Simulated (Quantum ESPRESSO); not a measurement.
# K2Se: band edges, effective masses and transport, part 4 of 5

Aim: where do the bands of K2Se have their extrema, how heavy are electrons and holes, and what Seebeck coefficient follows?

Quantum ESPRESSO 7.5; DFT LDA, scalar-relativistic, plane waves, GBRV ultrasoft pseudopotentials.

So far, gap on the ground-state mesh (eV): step 2 (a first look on a coarse mesh) 1.89; step 3 (relaxation) 2.11. The relaxed cell has a = 7.407 Å (conventional setting).

**5. Bands over the whole zone**

A mesh of 14×14×14 points at fixed density shows where the extrema lie and feeds the interpolation.

nscf.in

```
 &control
  verbosity = 'high'
    calculation='nscf',
    prefix='x',
    outdir='./tmp',
    pseudo_dir='./pseudo',
 /
 &system
  nbnd = 21
    ibrav=0,
    nat=3,
    ntyp=2,
    ecutwfc=40.0,
    ecutrho=240.0,
    occupations='fixed',
 /
 &electrons
  diago_full_acc = .true.
  diago_thr_init = 1.0d-9
    conv_thr=1.0d-12,
    mixing_beta=0.7,
    electron_maxstep=100,
 /
ATOMIC_SPECIES
 K      39.0983  K.upf
 Se     78.9710  Se.upf
CELL_PARAMETERS angstrom
     0.000000000    3.703401391    3.703401391
     3.703401391    0.000000000    3.703401391
     3.703401391    3.703401391    0.000000000
ATOMIC_POSITIONS crystal
 K      0.250000000   0.250000000   0.250000000
 K      0.750000000   0.750000000   0.750000000
 Se     0.000000000   0.000000000   0.000000000
K_POINTS automatic
 14 14 14 0 0 0
```

Command:

```
> OMP_NUM_THREADS=1 mpirun -n 4 pw.x -nk 4 -in nscf.in > nscf.out
```

Log:

```text
[banner, memory and clock lines left out]
Program PWSCF v.7.5

     Atomic positions and unit cell read from directory:
     ./tmp/x.save/

     Message from routine setup:
     using ibrav=0 with symmetry is DISCOURAGED, use correct ibrav instead

     G-vector sticks info

     bravais-lattice index     =            0
     lattice parameter (alat)  =       9.8973  a.u.
     unit-cell volume          =     685.5339 (a.u.)^3
     number of atoms/cell      =            3
     number of atomic types    =            2
     number of electrons       =        24.00
     number of Kohn-Sham states=           21
     kinetic-energy cutoff     =      40.0000  Ry
     charge density cutoff     =     240.0000  Ry
     Exchange-correlation= SLA  PZ   NOGX NOGC
                           (   1   1   0   0   0   0   0)

     celldm(1)=   9.897253  celldm(2)=   0.000000  celldm(3)=   0.000000
     celldm(4)=   0.000000  celldm(5)=   0.000000  celldm(6)=   0.000000

     crystal axes: (cart. coord. in units of alat)
               a(1) = (   0.000000   0.707107   0.707107 )
               a(2) = (   0.707107   0.000000   0.707107 )
               a(3) = (   0.707107   0.707107   0.000000 )

     reciprocal axes: (cart. coord. in units 2 pi/alat)
               b(1) = ( -0.707107  0.707107  0.707107 )
               b(2) = (  0.707107 -0.707107  0.707107 )
               b(3) = (  0.707107  0.707107 -0.707107 )

     PseudoPot. # 1 for K  read from file:
     ./pseudo/K.upf
     Pseudo is Ultrasoft + core correction, Zval =  9.0
     Using radial grid of  841 points,  6 beta functions with:
                l(1) =   0
                l(2) =   0
                l(3) =   1
                l(4) =   1
                l(5) =   2
                l(6) =   2
     Q(r) pseudized with  6 coefficients,  rinner =    1.500   1.500   1.500
                                                       1.500   1.500

     PseudoPot. # 2 for Se read from file:
     ./pseudo/Se.upf
     Pseudo is Ultrasoft + core correction, Zval =  6.0
     Using radial grid of  877 points,  6 beta functions with:
                l(1) =   0
                l(2) =   0
                l(3) =   1
                l(4) =   1
                l(5) =   2
                l(6) =   2
     Q(r) pseudized with  8 coefficients,  rinner =    1.300   1.300   1.300
                                                       1.300   1.300

     atomic species   valence    mass     pseudopotential
     K                 9.00    39.09830     K ( 1.00)
     Se                6.00    78.97100     Se( 1.00)

     48 Sym. Ops., with inversion, found

   Cartesian axes

     site n.     atom                  positions (alat units)
         1        K      tau(   1) = (   0.3535534   0.3535534   0.3535534  )
         2        K      tau(   2) = (   1.0606602   1.0606602   1.0606602  )
         3        Se     tau(   3) = (   0.0000000   0.0000000   0.0000000  )

   Crystallographic axes

     site n.     atom                  positions (cryst. coord.)
         1        K      tau(   1) = (  0.2500000  0.2500000  0.2500000  )
         2        K      tau(   2) = (  0.7500000  0.7500000  0.7500000  )
         3        Se     tau(   3) = (  0.0000000  0.0000000  0.0000000  )

     number of k points=   104
                       cart. coord. in units 2pi/alat
        k(    1) = (   0.0000000   0.0000000   0.0000000), wk =   0.0007289
        k(    2) = (   0.0505076   0.0505076  -0.0505076), wk =   0.0058309
        k(    3) = (   0.1010153   0.1010153  -0.1010153), wk =   0.0058309
        k(    4) = (   0.1515229   0.1515229  -0.1515229), wk =   0.0058309
        k(    5) = (   0.2020305   0.2020305  -0.2020305), wk =   0.0058309
        k(    6) = (   0.2525381   0.2525381  -0.2525381), wk =   0.0058309
        [...]

                       cryst. coord.
        k(    1) = (   0.0000000   0.0000000   0.0000000), wk =   0.0007289
        k(    2) = (   0.0000000   0.0000000   0.0714286), wk =   0.0058309
        k(    3) = (   0.0000000   0.0000000   0.1428571), wk =   0.0058309
        k(    4) = (  -0.0000000  -0.0000000   0.2142857), wk =   0.0058309
        k(    5) = (   0.0000000   0.0000000   0.2857143), wk =   0.0058309
        k(    6) = (   0.0000000   0.0000000   0.3571429), wk =   0.0058309
        [...]

     Dense  grid:    43143 G-vectors     FFT dimensions: (  50,  50,  50)

     Smooth grid:    23409 G-vectors     FFT dimensions: (  40,  40,  40)

     Dynamical RAM for                 wfc:       0.94 MB

     Dynamical RAM for     wfc (w. buffer):       0.94 MB

     Dynamical RAM for           str. fact:       1.32 MB

     Dynamical RAM for           local pot:       0.00 MB

     Dynamical RAM for          nlocal pot:       2.41 MB

     Dynamical RAM for                qrad:       2.49 MB

     Dynamical RAM for          rho,v,vnew:       4.84 MB

     Dynamical RAM for           G-vectors:       2.65 MB

     Dynamical RAM for          h,s,v(r/c):       0.08 MB

     Dynamical RAM for          <psi|beta>:       0.02 MB

     Dynamical RAM for                 psi:       1.88 MB

     Dynamical RAM for                hpsi:       1.88 MB

     Dynamical RAM for                spsi:       1.88 MB

     Dynamical RAM for      wfcinit/wfcrot:       1.89 MB

     Dynamical RAM for           addusdens:      31.43 MB

     The potential is recalculated from file :
     ./tmp/x.save/charge-density

     Starting wfcs are   20 randomized atomic wfcs +    1 random wfcs

     Band Structure Calculation
     Davidson diagonalization with overlap

     Computing kpt #:     1  of    26 on this pool

     Computing kpt #:     2  of    26 on this pool

     Computing kpt #:     3  of    26 on this pool

     Computing kpt #:     4  of    26 on this pool

     Computing kpt #:     5  of    26 on this pool

     Computing kpt #:     6  of    26 on this pool

     Computing kpt #:     7  of    26 on this pool

     Computing kpt #:     8  of    26 on this pool

     Computing kpt #:     9  of    26 on this pool

     Computing kpt #:    10  of    26 on this pool

     Computing kpt #:    11  of    26 on this pool

     Computing kpt #:    12  of    26 on this pool

     Computing kpt #:    13  of    26 on this pool

     Computing kpt #:    14  of    26 on this pool

     Computing kpt #:    15  of    26 on this pool

     Computing kpt #:    16  of    26 on this pool

     Computing kpt #:    17  of    26 on this pool

     Computing kpt #:    18  of    26 on this pool

     Computing kpt #:    19  of    26 on this pool

     Computing kpt #:    20  of    26 on this pool

     Computing kpt #:    21  of    26 on this pool

     Computing kpt #:    22  of    26 on this pool

     Computing kpt #:    23  of    26 on this pool

     Computing kpt #:    24  of    26 on this pool

     Computing kpt #:    25  of    26 on this pool

     Computing kpt #:    26  of    26 on this pool

     ethr =  1.00E-09,  avg # of iterations = 92.3

     End of band structure calculation

          k = 0.0000 0.0000 0.0000 (  2891 PWs)   bands (ev):

   -26.0806 -25.9902  -9.8866  -9.8866  -9.8866  -9.6293  -9.6293  -9.6293
    -7.4448   2.4954   2.4954   2.4954   4.8546   7.8964   7.8964  10.2524
    10.2524  10.2524  10.8191  10.8191  10.8191

          k = 0.0505 0.0505-0.0505 (  2912 PWs)   bands (ev):

   -26.0794 -25.9913  -9.8856  -9.8839  -9.8839  -9.6429  -9.6335  -9.6335
    -7.4290   2.4398   2.5034   2.5034   4.9885   7.9023   7.9023  10.0737
    10.2780  10.2780  10.7377  10.7885  10.7885

          k = 0.1010 0.1010-0.1010 (  2899 PWs)   bands (ev):

   -26.0759 -25.9945  -9.8835  -9.8757  -9.8757  -9.6771  -9.6442  -9.6442
    -7.3860   2.3126   2.5260   2.5260   5.3386   7.9241   7.9241   9.7010
    10.3256  10.3256  10.4466  10.7195  10.7195

          k = 0.1515 0.1515-0.1515 (  2917 PWs)   bands (ev):

   -26.0703 -25.9996  -9.8838  -9.8625  -9.8625  -9.7215  -9.6619  -9.6619
    -7.3270   2.1788   2.5587   2.5587   5.8032   7.9687   7.9687   9.2755
    10.0892  10.3197  10.3197  10.6615  10.6615

     [... levels at further points cut ...]
          k =-0.7071 0.3030-0.0000 (  2946 PWs)   bands (ev):

   -26.0370 -26.0303 -10.1447  -9.9876  -9.8194  -9.7366  -9.5749  -9.5670
    -7.1061   2.1531   2.3594   2.7245   6.1411   8.1562   8.4899   9.1871
     9.6892   9.9208  10.4972  11.0400  11.7979

     highest occupied, lowest unoccupied level (ev):     2.7446    4.8546

     XML data file, pseudopotentials, collected wavefunctions
```

The job ended after 59 s (4 MPI ranks of Arm Neoverse V2, shared host; peak memory 0.09 GiB; 3.9 min of CPU time).

This step gave:

```yaml
gap_on_the_band_mesh: 2.11 eV
```

**6. Bands along a path**

Eigenvalues along a path through the zone show the dispersion between the points of the mesh.

A path through the symmetry points, for the eye.

bands.in, as its differences from nscf.in of step 5:

```diff
@@ -2,3 +2,3 @@
   verbosity = 'high'
-    calculation='nscf',
+    calculation='bands',
     prefix='x',
@@ -34,3 +34,12 @@
  Se     0.000000000   0.000000000   0.000000000
-K_POINTS automatic
- 14 14 14 0 0 0
+K_POINTS crystal
+ 50
+   0.000000000  0.000000000  0.000000000 1
+   0.062500000  0.000000000  0.062500000 1
+   0.125000000  0.000000000  0.125000000 1
+   0.187500000  0.000000000  0.187500000 1
+   0.250000000  0.000000000  0.250000000 1
+   0.312500000  0.000000000  0.312500000 1
+   0.375000000  0.000000000  0.375000000 1
+   0.437500000  0.000000000  0.437500000 1
+      [... 42 more points cut here ...]
```

Command:

```
> OMP_NUM_THREADS=1 mpirun -n 4 pw.x -nk 4 -in bands.in > bands.out
```

Log:

```text
[banner, memory and clock lines left out]
Program PWSCF v.7.5

     Atomic positions and unit cell read from directory:
     ./tmp/x.save/

     Message from routine setup:
     using ibrav=0 with symmetry is DISCOURAGED, use correct ibrav instead

     G-vector sticks info

     bravais-lattice index     =            0
     lattice parameter (alat)  =       9.8973  a.u.
     unit-cell volume          =     685.5339 (a.u.)^3
     number of atoms/cell      =            3
     number of atomic types    =            2
     number of electrons       =        24.00
     number of Kohn-Sham states=           21
     kinetic-energy cutoff     =      40.0000  Ry
     charge density cutoff     =     240.0000  Ry
     Exchange-correlation= SLA  PZ   NOGX NOGC
                           (   1   1   0   0   0   0   0)

     celldm(1)=   9.897253  celldm(2)=   0.000000  celldm(3)=   0.000000
     celldm(4)=   0.000000  celldm(5)=   0.000000  celldm(6)=   0.000000

     crystal axes: (cart. coord. in units of alat)
               a(1) = (   0.000000   0.707107   0.707107 )
               a(2) = (   0.707107   0.000000   0.707107 )
               a(3) = (   0.707107   0.707107   0.000000 )

     reciprocal axes: (cart. coord. in units 2 pi/alat)
               b(1) = ( -0.707107  0.707107  0.707107 )
               b(2) = (  0.707107 -0.707107  0.707107 )
               b(3) = (  0.707107  0.707107 -0.707107 )

     PseudoPot. # 1 for K  read from file:
     ./pseudo/K.upf
     Pseudo is Ultrasoft + core correction, Zval =  9.0
     Using radial grid of  841 points,  6 beta functions with:
                l(1) =   0
                l(2) =   0
                l(3) =   1
                l(4) =   1
                l(5) =   2
                l(6) =   2
     Q(r) pseudized with  6 coefficients,  rinner =    1.500   1.500   1.500
                                                       1.500   1.500

     PseudoPot. # 2 for Se read from file:
     ./pseudo/Se.upf
     Pseudo is Ultrasoft + core correction, Zval =  6.0
     Using radial grid of  877 points,  6 beta functions with:
                l(1) =   0
                l(2) =   0
                l(3) =   1
                l(4) =   1
                l(5) =   2
                l(6) =   2
     Q(r) pseudized with  8 coefficients,  rinner =    1.300   1.300   1.300
                                                       1.300   1.300

     atomic species   valence    mass     pseudopotential
     K                 9.00    39.09830     K ( 1.00)
     Se                6.00    78.97100     Se( 1.00)

     48 Sym. Ops., with inversion, found

   Cartesian axes

     site n.     atom                  positions (alat units)
         1        K      tau(   1) = (   0.3535534   0.3535534   0.3535534  )
         2        K      tau(   2) = (   1.0606602   1.0606602   1.0606602  )
         3        Se     tau(   3) = (   0.0000000   0.0000000   0.0000000  )

   Crystallographic axes

     site n.     atom                  positions (cryst. coord.)
         1        K      tau(   1) = (  0.2500000  0.2500000  0.2500000  )
         2        K      tau(   2) = (  0.7500000  0.7500000  0.7500000  )
         3        Se     tau(   3) = (  0.0000000  0.0000000  0.0000000  )

     number of k points=    50
                       cart. coord. in units 2pi/alat
        k(    1) = (   0.0000000   0.0000000   0.0000000), wk =   0.0400000
        k(    2) = (   0.0000000   0.0883883   0.0000000), wk =   0.0400000
        k(    3) = (   0.0000000   0.1767767   0.0000000), wk =   0.0400000
        k(    4) = (  -0.0000000   0.2651650   0.0000000), wk =   0.0400000
        k(    5) = (   0.0000000   0.3535534   0.0000000), wk =   0.0400000
        k(    6) = (   0.0000000   0.4419417  -0.0000000), wk =   0.0400000
        [...]

                       cryst. coord.
        k(    1) = (   0.0000000   0.0000000   0.0000000), wk =   0.0400000
        k(    2) = (   0.0625000   0.0000000   0.0625000), wk =   0.0400000
        k(    3) = (   0.1250000   0.0000000   0.1250000), wk =   0.0400000
        k(    4) = (   0.1875000   0.0000000   0.1875000), wk =   0.0400000
        k(    5) = (   0.2500000   0.0000000   0.2500000), wk =   0.0400000
        k(    6) = (   0.3125000   0.0000000   0.3125000), wk =   0.0400000
        [...]

     Dense  grid:    43143 G-vectors     FFT dimensions: (  50,  50,  50)

     Smooth grid:    23409 G-vectors     FFT dimensions: (  40,  40,  40)

     Dynamical RAM for                 wfc:       0.94 MB

     Dynamical RAM for     wfc (w. buffer):       0.94 MB

     Dynamical RAM for           str. fact:       1.32 MB

     Dynamical RAM for           local pot:       0.00 MB

     Dynamical RAM for          nlocal pot:       2.41 MB

     Dynamical RAM for                qrad:       2.49 MB

     Dynamical RAM for          rho,v,vnew:       4.84 MB

     Dynamical RAM for           G-vectors:       2.65 MB

     Dynamical RAM for          h,s,v(r/c):       0.08 MB

     Dynamical RAM for          <psi|beta>:       0.02 MB

     Dynamical RAM for                 psi:       1.88 MB

     Dynamical RAM for                hpsi:       1.88 MB

     Dynamical RAM for                spsi:       1.88 MB

     Dynamical RAM for      wfcinit/wfcrot:       1.89 MB

     Dynamical RAM for           addusdens:      31.43 MB

     The potential is recalculated from file :
     ./tmp/x.save/charge-density

     Starting wfcs are   20 randomized atomic wfcs +    1 random wfcs

     Band Structure Calculation
     Davidson diagonalization with overlap

     Computing kpt #:     1  of    13 on this pool

     Computing kpt #:     2  of    13 on this pool

     Computing kpt #:     3  of    13 on this pool

     Computing kpt #:     4  of    13 on this pool

     Computing kpt #:     5  of    13 on this pool

     Computing kpt #:     6  of    13 on this pool

     Computing kpt #:     7  of    13 on this pool

     Computing kpt #:     8  of    13 on this pool

     Computing kpt #:     9  of    13 on this pool

     Computing kpt #:    10  of    13 on this pool

     Computing kpt #:    11  of    13 on this pool

     Computing kpt #:    12  of    13 on this pool

     Computing kpt #:    13  of    13 on this pool

     ethr =  1.00E-09,  avg # of iterations = 90.4

     End of band structure calculation

          k = 0.0000 0.0000 0.0000 (  2891 PWs)   bands (ev):

   -26.0806 -25.9902  -9.8866  -9.8866  -9.8866  -9.6293  -9.6293  -9.6293
    -7.4448   2.4954   2.4954   2.4954   4.8546   7.8964   7.8964  10.2524
    10.2524  10.2524  10.8191  10.8191  10.8191

          k = 0.0000 0.0884 0.0000 (  2906 PWs)   bands (ev):

   -26.0794 -25.9913  -9.8894  -9.8894  -9.8744  -9.6537  -9.6281  -9.6281
    -7.4287   2.4347   2.5055   2.5055   4.9918   7.8741   7.9272  10.1863
    10.2186  10.2186  10.6147  10.8565  10.8565

          k = 0.0000 0.1768 0.0000 (  2902 PWs)   bands (ev):

   -26.0759 -25.9944  -9.8972  -9.8972  -9.8393  -9.7202  -9.6235  -9.6235
    -7.3848   2.2921   2.5339   2.5339   5.3563   7.7792   8.0182  10.0923
    10.1112  10.1489  10.1489  10.9255  10.9255

          k =-0.0000 0.2652 0.0000 (  2894 PWs)   bands (ev):

   -26.0708 -25.9990  -9.9087  -9.9087  -9.8146  -9.7867  -9.6165  -9.6165
    -7.3238   2.1335   2.5758   2.5758   5.8481   7.5926   8.1648   9.4958
    10.0849  10.0849  10.1372  10.9576  10.9576

     [... levels at further points cut ...]
          k = 0.0000 0.7071 0.0000 (  2954 PWs)   bands (ev):

   -26.0486 -26.0186 -10.1695  -9.9597  -9.9597  -9.5880  -9.5880  -9.5546
    -7.1096   1.8089   2.7446   2.7446   5.9177   7.6571   9.0430   9.6242
    10.0677  10.0677  10.4206  10.6607  10.6607

     XML data file, pseudopotentials, collected wavefunctions
```

Wall time 29 s (4 MPI ranks); peak memory 0.09 GiB.

Electronic bands along the path, in eV, zero at the Fermi or highest occupied level of the dense run; v1 is the highest filled band, c1 the lowest empty one:

| point | v3 | v2 | v1 | c1 | c2 | c3 | c4 |
| --- | --- | --- | --- | --- | --- | --- | --- |
| Γ | -0.25 | -0.25 | -0.25 | 2.11 | 5.15 | 5.15 | 7.51 |
| halfway | -0.75 | -0.12 | -0.12 | 3.55 | 4.72 | 5.61 | 6.15 |
| X | -0.94 | 0.00 | 0.00 | 3.17 | 4.91 | 6.30 | 6.88 |
| halfway | -0.87 | -0.08 | 0.00 | 3.24 | 5.00 | 6.33 | 6.64 |
| U | -0.70 | -0.27 | -0.02 | 3.43 | 5.17 | 6.33 | 6.41 |
| jump to K | -0.70 | -0.27 | -0.02 | 3.43 | 5.17 | 6.33 | 6.41 |
| halfway | -0.65 | -0.20 | -0.14 | 3.69 | 5.09 | 5.24 | 6.56 |
| Γ | -0.25 | -0.25 | -0.25 | 2.11 | 5.15 | 5.15 | 7.51 |
| halfway | -0.62 | -0.17 | -0.17 | 3.30 | 5.26 | 5.26 | 6.30 |
| L | -0.78 | -0.09 | -0.09 | 4.67 | 4.70 | 5.49 | 5.49 |
| halfway | -0.64 | -0.30 | -0.05 | 3.86 | 5.23 | 5.80 | 5.83 |
| W | -0.49 | -0.49 | -0.02 | 3.41 | 5.57 | 5.57 | 6.40 |
| halfway | -0.81 | -0.15 | -0.01 | 3.28 | 5.09 | 6.18 | 6.69 |
| X | -0.94 | 0.00 | 0.00 | 3.17 | 4.91 | 6.30 | 6.88 |

The electronic bands as a text plot (rows in eV, shown from -0.9 to 6.8 only):

```
    6.7 |    +        ++++ ++++++++        +                ++++
    6.3 |          +++++++++++++            +           ++++  +++
    6.0 |     ++  +        +                 ++        +    ++
    5.7 |     +++++         ++                    ++++++++++
    5.4 |  +++    +        +  +++           ++++++++  +++  ++
    5.1 |++++   ++ ++++++++ ++++++++++++++++    +    +       ++++
    4.7 |    +++                                 ++++
    4.4 |                                       + +++
    4.1 |                     ++               +     +
    3.8 |       ++         +++  +            ++       ++
    3.4 |     ++  +     +++                 +           ++++++
    3.1 |    +     +++++         ++                           +++
    2.8 |                          ++      +
    2.5 |  ++                            ++
    2.1 |++                          ++++
    1.8 |
    1.5 |
    1.2 |
    0.8 |
    0.5 |
    0.2 |
   -0.1 |********************************************************
   -0.5 | ****             ***   *****  ****          *******
   -0.8 |     *************   ***           ***********     *****
         Γ           X  U|K            Γ         L        W     X
```

The path shows an indirect gap of 2.11 eV (valence top at X, conduction bottom at Γ). The least direct gap is 2.36 eV.

[end of part 4 of 5]

[Launcher and loader lines and one remark on files are left out of these logs.]

[Logs are printed without paths, hosts, clocks, repeated set-up lines and the standing remarks that a program may print on its own settings, such as how far it seeks lower states.]

[Hosts, paths, dates, database ids (printed as entryN), source tags and the programs' standing remarks are cut or masked in the printed files.]
